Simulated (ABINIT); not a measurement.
An input for ABINIT 10.8.3.22 (patched build) (Ca2Sn (Fm-3m)):

```
acell 3*1.0 Angstrom
rprim 
  0.000000000000 3.780530860000 3.780530860000
  3.780530860000 0.000000000000 3.780530860000
  3.780530860000 3.780530860000 0.000000000000
ntypat 2
znucl 20 50
natom 3
typat 1 1 2
xred 
  0.750000000000 0.750000000000 0.750000000000
  0.250000000000 0.250000000000 0.250000000000
  0.000000000000 0.000000000000 0.000000000000
pp_dirpath "pseudos"
pseudos "Ca.upf, Sn.upf"
ecut 32
ngkpt 2 2 2
nshiftk 1
shiftk 0 0 0
kptopt 1
chksymbreak 0
istwfk *1
occopt 1
irdwfk 1
optdriver 4
nband 53
gwcalctyp 0
ecutsigx 32
symsigma 0
nkptgw 3
kptgw 
  0.5000000000 0.0000000000 0.0000000000
  0.5000000000 0.5000000000 0.0000000000
  0.0000000000 0.0000000000 0.0000000000
bdgw 
  16 20
  16 19
  15 20
ecuteps 3.2
irdscr 1
ppmodel 1
indata_prefix "in"
outdata_prefix "out"
tmpdata_prefix "tmp"
```

```sh
abinit run.abi > log
```

Q: Estimate wall time and host memory on 1 MPI rank of Arm Neoverse V1, shared host.

It took 21 s; on shared hardware allow 10 s to 42 s. Peak host memory was 0.31 GiB.

[Paths, hosts, dates, memory and timing lines, banners, echoed tables and standing remarks are left out of the program output.]

[Logs are printed without paths, hosts, clocks, repeated set-up lines and the standing remarks that a program may print on its own settings, such as how far it seeks lower states.]

[Runs of the session that timed out or met a known fault of the program may be left out.]

[Hosts, paths, dates, database ids (printed as entryN), source tags and the programs' standing remarks are cut or masked in the printed files.]

[G0W0 gaps are taken among the corrected bands and points alone; a level outside them can change the order at an edge.]

[Where the unnamed code stands beside ABINIT at settings called matched, ABINIT's density can come from a denser mesh and the files from another edition; pairs whose starting gaps differed by over 0.03 eV were left out, so agreement reads better than it is.]
